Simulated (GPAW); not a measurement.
# Optical spectrum of SiO2 (Quartz), level by level

Settings are changed, step by step, from a base run on SiO2 (Quartz).

Method: DFT, PBE, plane-wave PAW (GPAW data sets), scalar-relativistic, RPA, optical limit, in GPAW 26.7.0.

### Step 1. The structure

Symmetry: P3_121, No. 152, trigonal system. The conventional cell has a = 4.916 Å, b = 4.916 Å, c = 5.409 Å, α = 90.00°, β = 90.00°, γ = 120.00°. Nearest to Si lie 4 O at 1.61 Å. Nearest to O lie 2 Si at 1.61 Å. Farther neighbours and most contacts between anions are not listed.

Coordinates:

```
Si O
1.0
     4.91580    0.00000    0.00000
    -2.45790    4.25721    0.00000
     0.00000    0.00000    5.40910
Si O
3 6
Direct
  0.46970 0.46970 0.00000
  0.00000 0.53030 0.66667
  0.53030 0.00000 0.33333
  0.85380 0.26800 0.45233
  0.73200 0.58580 0.78567
  0.41420 0.14620 0.11900
  0.26800 0.85380 0.54767
  0.58580 0.73200 0.21433
  0.14620 0.41420 0.88100
```

### Step 2. Ground state

First the ground state: is it a metal or has it a gap?

This step: DFT, PBE, plane-wave PAW (GPAW data sets), scalar-relativistic, ground state (GPAW 26.7.0).

Input file gs.py:

```python
from ase import Atoms
from ase.dft.bandgap import bandgap
from gpaw import GPAW, PW, FermiDirac

atoms = Atoms(['Si', 'Si', 'Si', 'O', 'O', 'O', 'O', 'O', 'O'],
              cell=[[4.915800000000, 0.000000000000, 0.000000000000],
                    [-2.457900000000, 4.257207679900, 0.000000000000],
                    [0.000000000000, 0.000000000000, 5.409100000000]],
              scaled_positions=[[0.469700000000, 0.469700000000, 0.000000000000],
                                [0.000000000000, 0.530300000000, 0.666666666700],
                                [0.530300000000, 0.000000000000, 0.333333333300],
                                [0.853800000000, 0.268000000000, 0.452333333300],
                                [0.732000000000, 0.585800000000, 0.785666666700],
                                [0.414200000000, 0.146200000000, 0.119000000000],
                                [0.268000000000, 0.853800000000, 0.547666666700],
                                [0.585800000000, 0.732000000000, 0.214333333300],
                                [0.146200000000, 0.414200000000, 0.881000000000]],
              pbc=[True, True, True])
atoms.calc = GPAW(mode=PW(550), xc='PBE', kpts={'size': (6, 6, 5), 'gamma': True},
                  occupations=FermiDirac(0.05), maxiter=150, txt='gs.txt')
print('energy (eV)', atoms.get_potential_energy())
print('Fermi level (eV)', atoms.calc.get_fermi_level())
print('valence electrons', atoms.calc.get_number_of_electrons())
print('gap (eV)', bandgap(atoms.calc, output=None)[0])
print('direct gap (eV)', bandgap(atoms.calc, direct=True, output=None)[0])
atoms.calc.write('gs.gpw')
```

Command:

```console
OMP_NUM_THREADS=1 python gs.py
```

Numbers of over 12 decimals in the logs are rounded to 6 here.

The log of the run:

```text
__  _  _
 | _ |_)|_||  |
 |__||  | ||/\| - 26.7.0

Versions:
  Python: 3.12.14
  ASE:    3.29.0
  Numpy:  2.5.5
  Scipy:  1.18.1
  Libxc:  7.0.0

Input parameters:
  mode=PW(ecut=550.0),
  kpts=MonkhorstPack(size=(6, 6, 5), gamma=True),
  maxiter=150,
  occupations=Occupations(name='fermi-dirac', width=0.05, fixmagmom=False),
  xc=XC(name='PBE')

Diagonalizing LCAO Hamiltonian
Converting LCAO to pw mode

[...]
|         31 |        13.644 |     0.000 |
|         32 |        14.525 |     0.000 |

Gap: 6.017 eV
Transition (v -> c):
  (s=0, k=36, n=23, [0.33, 0.33, 0.00]) -> (s=0, k=0, n=24, [0.00, 0.00, 0.00])
Direct/indirect transitions are different
Direct gap: 6.335 eV
Transition at: (s=0, k=0, n=23, [0.00, 0.00, 0.00])

--- standard output ---
energy (eV) -70.347769
Fermi level (eV) 2.684030
valence electrons 48.0
gap (eV) 6.017440
direct gap (eV) 6.334988
[key lines of the parts left out:]
Converged in 9 steps
Free energy:     -70.347769
dipole moment: (-5.236224, -9.069405, -11.523556)  # |e|*Ang
```

It took 1.8 min on 1 thread of Arm Neoverse V1, shared host; peak memory 0.31 GiB.

Numbers from this step:

| Property | Result |
| --- | --- |
| energy | -70.3478 eV |
| Fermi energy | 2.684 eV |
| gap on the k-mesh | 6.017 eV |
| direct gap on the mesh | 6.335 eV |
| electrons | 48 |

There is a gap, 6.02 eV on this mesh (points off the mesh can give less), so no carriers' term is needed.

### Step 3. Bands for the response

The response needs many more empty bands than the density does.

This step: DFT, PBE, plane-wave PAW (GPAW data sets), scalar-relativistic, bands at fixed density (GPAW 26.7.0).

Input file nscf.py:

```python
from ase.dft.bandgap import bandgap
from gpaw import GPAW, FermiDirac

calc = GPAW('gs.gpw').fixed_density(kpts={'size': (6, 6, 5), 'gamma': True}, nbands=72, convergence={'bands': 66},
                                    occupations=FermiDirac(0.001), txt='nscf.txt')
print('gap (eV)', bandgap(calc, output=None)[0])
print('direct gap (eV)', bandgap(calc, direct=True, output=None)[0])
print('top band over the Fermi level (eV)', min(calc.get_eigenvalues(kpt=k)[65] for k in range(len(calc.get_ibz_k_points()))) - calc.get_fermi_level())
calc.write('full.gpw', mode='all')
```

Command:

```console
OMP_NUM_THREADS=1 python nscf.py
```

The log of the run:

```text
Diagonalizing LCAO Hamiltonian
Converting LCAO to pw mode
convergence criteria:
- Maximum integral of absolute [eigenst]ate change: 4e-08 eV^2 / valence electron
maximum number of iterations: 150

SCF iterations
|iter     |      energy | eigst |  dens |
|iter:   1||             | +3.31 |       |
|iter:   2||             | +2.13 |       |
|iter:   3||             | +1.09 |       |
[...]
|iter:  18||             | -6.66 |       |
|iter:  19||             | -7.07 |       |
|iter:  20||             | -7.41c|       |
SCF steps: 20
  __  _  _
 | _ |_)|_||  |
 |__||  | ||/\| - 26.7.0

Versions:
  Python: 3.12.14
  ASE:    3.29.0
  Numpy:  2.5.5
  Scipy:  1.18.1
  Libxc:  7.0.0

Input parameters:
  mode=PW(ecut=550.0),
  convergence={'bands': 66},
  gpts=array([27, 27, 30]),
  kpts=MonkhorstPack(size=(6, 6, 5), gamma=True),
  maxiter=150,
  nbands=72,
  occupations=Occupations(name='fermi-dirac', width=0.001, fixmagmom=False),
  parallel={},
  xc=XC(name='PBE')

--- standard output ---
gap (eV) 6.017440
direct gap (eV) 6.334988
top band over the Fermi level (eV) 26.298507
```

Elapsed: 8.4 min, on 1 thread; peak memory 0.46 GiB.

### Step 4. Dielectric function, RPA

Local fields let the induced charge screen the field inside the cell, which as a rule lowers ε, most along directions where the density is uneven.

This step: DFT, PBE, plane-wave PAW (GPAW data sets), scalar-relativistic, RPA, optical limit (GPAW 26.7.0).

Input file df.py:

```python
from gpaw.response.df import DielectricFunction

df = DielectricFunction('full.gpw', frequencies={'type': 'nonlinear', 'domega0': 0.03, 'omega2': 8},
                        ecut=50,
                        eta=0.12,
                        nbands=66,
                        txt='df.txt')
for direction in ['x', 'z']:
    df.get_dielectric_function(xc='RPA', direction=direction, filename=f'df_{direction}.csv')
```

Command:

```console
OMP_NUM_THREADS=1 python df.py
```

The log of the run:

```text
Using integrator: PointIntegrator
NonLinearFrequencyDescriptor(from 0.000 to 48.709 eV, 462 points)
Nonperiodic BCs:  [False False False]
Using integrator: PointIntegrator
NonLinearFrequencyDescriptor(from 0.000 to 48.709 eV, 462 points)
Nonperiodic BCs:  [False False False]

Calculating chi0 body with:
    Ground state adapter containing:
    Number of spins: 1
    Number of kpoints: 180
    Number of irreducible kpoints: 55
    Number of completely occupied states: 24
    Number of partially occupied states: 24

    Linear response parametrization:
    q_c: [0.0, 0.0, 0.0]
[...]
Calculating chi0 optical extensions with:
    Ground state adapter containing:
    Number of spins: 1
    Number of kpoints: 180
    Number of irreducible kpoints: 55
    Number of completely occupied states: 24
    Number of partially occupied states: 24

    Linear response parametrization:
    Number of frequency points: 462
    Planewave cutoff: 50.0
    Number of bands: 66
    Number of planewaves: 85
    Broadening (eta): 0.12
Integrating chi0 head and wings.

Symmetries of q_c:
    Direct symmetries (Uq -> q): 2
    Indirect symmetries (TUq -> q): 2
In total 4 allowed symmetries.

55 groups of equivalent kpoints. 69.444444% reduction.

Integral kind: spectral function wings
```

Run time: 57 s. Hardware: 1 thread; peak memory 0.39 GiB.

Numbers from this step:

```
electronic dielectric constant ε∞, mean over x, y and z (by symmetry where fewer were run) : 2.319
```

Sum at mesh points, not converged in k; values under the direct gap are tails of Lorentzian lines. The Im ε by photon energy; read off at these points:

```csv
photon energy (eV),E ∥ x,E ∥ z
0.00,0,0
0.50,9.7e-4,0.00101
1.00,0.00197,0.00205
1.50,0.00301,0.00315
2.00,0.00414,0.00433
2.50,0.00539,0.00564
3.00,0.00681,0.00712
3.50,0.00846,0.00886
4.00,0.0104,0.0110
4.50,0.0129,0.0136
5.00,0.0161,0.0170
5.50,0.0205,0.0216
6.00,0.0272,0.0285
6.50,0.0406,0.0405
7.00,0.0714,0.0689
7.50,0.243,0.241
8.00,0.600,0.760
8.50,0.695,0.703
9.00,1.28,1.61
9.50,1.95,2.55
9.68,2.23,3.07
10.00,2.71,2.81
10.50,2.95,2.33
11.00,2.37,2.27
11.50,1.95,1.78
12.00,1.80,2.07
12.50,1.89,1.77
13.00,1.89,2.06
13.50,1.86,1.80
```

The Im ε (E ∥ x) has its highest peak at 10.4 eV. 

### Step 5. ALDA kernel with scissors of 2 eV

ALDA on top of RPA lets exchange and correlation respond too.

This step: DFT, PBE, plane-wave PAW (GPAW data sets), scalar-relativistic, linear-response TDDFT with the ALDA kernel, optical limit (GPAW 26.7.0).

Edit df.py of step 4 so:

```diff
@@ -6,4 +6,5 @@
                         nbands=66,
+                        eshift=2,
                         txt='df.txt')
 for direction in ['x', 'z']:
-    df.get_dielectric_function(xc='RPA', direction=direction, filename=f'df_{direction}.csv')
+    df.get_dielectric_function(xc='ALDA', direction=direction, filename=f'df_{direction}.csv')
```

Command:

```console
OMP_NUM_THREADS=1 python df.py
```

The log of the run:

```text
Using integrator: PointIntegrator
NonLinearFrequencyDescriptor(from 0.000 to 48.709 eV, 462 points)
Nonperiodic BCs:  [False False False]
Using integrator: PointIntegrator
NonLinearFrequencyDescriptor(from 0.000 to 48.709 eV, 462 points)
Nonperiodic BCs:  [False False False]

Calculating chi0 body with:
    Ground state adapter containing:
    Number of spins: 1
    Number of kpoints: 180
    Number of irreducible kpoints: 55
    Number of completely occupied states: 24
    Number of partially occupied states: 24

    Linear response parametrization:
    q_c: [0.0, 0.0, 0.0]
[...]
Calculating chi0 optical extensions with:
    Ground state adapter containing:
    Number of spins: 1
    Number of kpoints: 180
    Number of irreducible kpoints: 55
    Number of completely occupied states: 24
    Number of partially occupied states: 24

    Linear response parametrization:
    Number of frequency points: 462
    Planewave cutoff: 50.0
    Number of bands: 66
    Number of planewaves: 85
    Broadening (eta): 0.12
Integrating chi0 head and wings.

Symmetries of q_c:
    Direct symmetries (Uq -> q): 2
    Indirect symmetries (TUq -> q): 2
In total 4 allowed symmetries.

55 groups of equivalent kpoints. 69.444444% reduction.

Integral kind: spectral function wings
```

The job ended after 72 s (1 thread; peak memory 0.75 GiB).

Numbers from this step:

```
electronic dielectric constant ε∞, mean over x, y and z (by symmetry where fewer were run) : 2.198
```

The Im ε, E ∥ x has structure finer than the step of the table below, so its rows give means over 0.5 eV, whole bins alone (the curve runs from 0 to 14.0 eV). Peaks (eV: height): base run 10.45: 3.02; ALDA kernel with scissors of 2 eV 12.42: 3.13.

The runs together, line E ∥ x. Im ε, E ∥ x against photon energy; means over each step:

```csv
photon energy (eV),base run,ALDA kernel with scissors of 2 eV
0.5,9.7e-4,6.3e-4
1.0,0.00197,0.00128
1.5,0.00302,0.00194
2.0,0.00415,0.00264
2.5,0.00540,0.00339
3.0,0.00682,0.00420
3.5,0.00847,0.00510
4.0,0.0105,0.00611
4.5,0.0129,0.00727
5.0,0.0162,0.00863
5.5,0.0206,0.0102
6.0,0.0275,0.0122
6.5,0.0417,0.0147
7.0,0.0745,0.0180
7.5,0.217,0.0226
8.0,0.577,0.0297
8.5,0.791,0.0445
9.0,1.28,0.0784
9.5,1.98,0.224
10.0,2.61,0.603
10.5,2.87,0.821
11.0,2.35,1.35
11.5,1.96,2.10
12.0,1.82,2.75
12.5,1.89,2.95
13.0,1.89,2.37
13.5,1.88,2.03
```

ε∞ goes from 2.32 to 2.20, at about the same cost with the bands' step included (this step alone took 72 s, against 57 s). Kernel and scissors change together here, so their effects are mixed.

### Step 6. Results

| Property | Result |
| --- | --- |
| electronic dielectric constant ε∞, mean over x, y and z (by symmetry where fewer were run) (RPA) | 2.32 |

**Reading.** ε∞ moves in “ALDA kernel with scissors of 2 eV” (-5 %). On the mesh the gap is 6.02 eV and the least direct gap 6.33 eV, so on this mesh the band edges lie at different points. In the base spectrum excitons and phonon-assisted transitions are missing; PBE gaps are as a rule too small, which pulls the onset down and ε∞ up. In this version of GPAW the matrix elements of the optical limit are incomplete, which can lower ε − 1 by up to a tenth where first-row anions or d states rule, and shift it by more in d metals. In the base run the sum runs over mesh points 0.25 Å⁻¹ apart with no interpolation, so peaks are partly noise of the mesh and static values carry its error.

[Machine, clock and banner lines and Python warnings are left out of the logs.]

[Logs are printed without paths, hosts, clocks, repeated set-up lines and the standing remarks that a program may print on its own settings, such as how far it seeks lower states.]

[Hosts, paths, dates, database ids (printed as entryN), source tags and the programs' standing remarks are cut or masked in the printed files.]
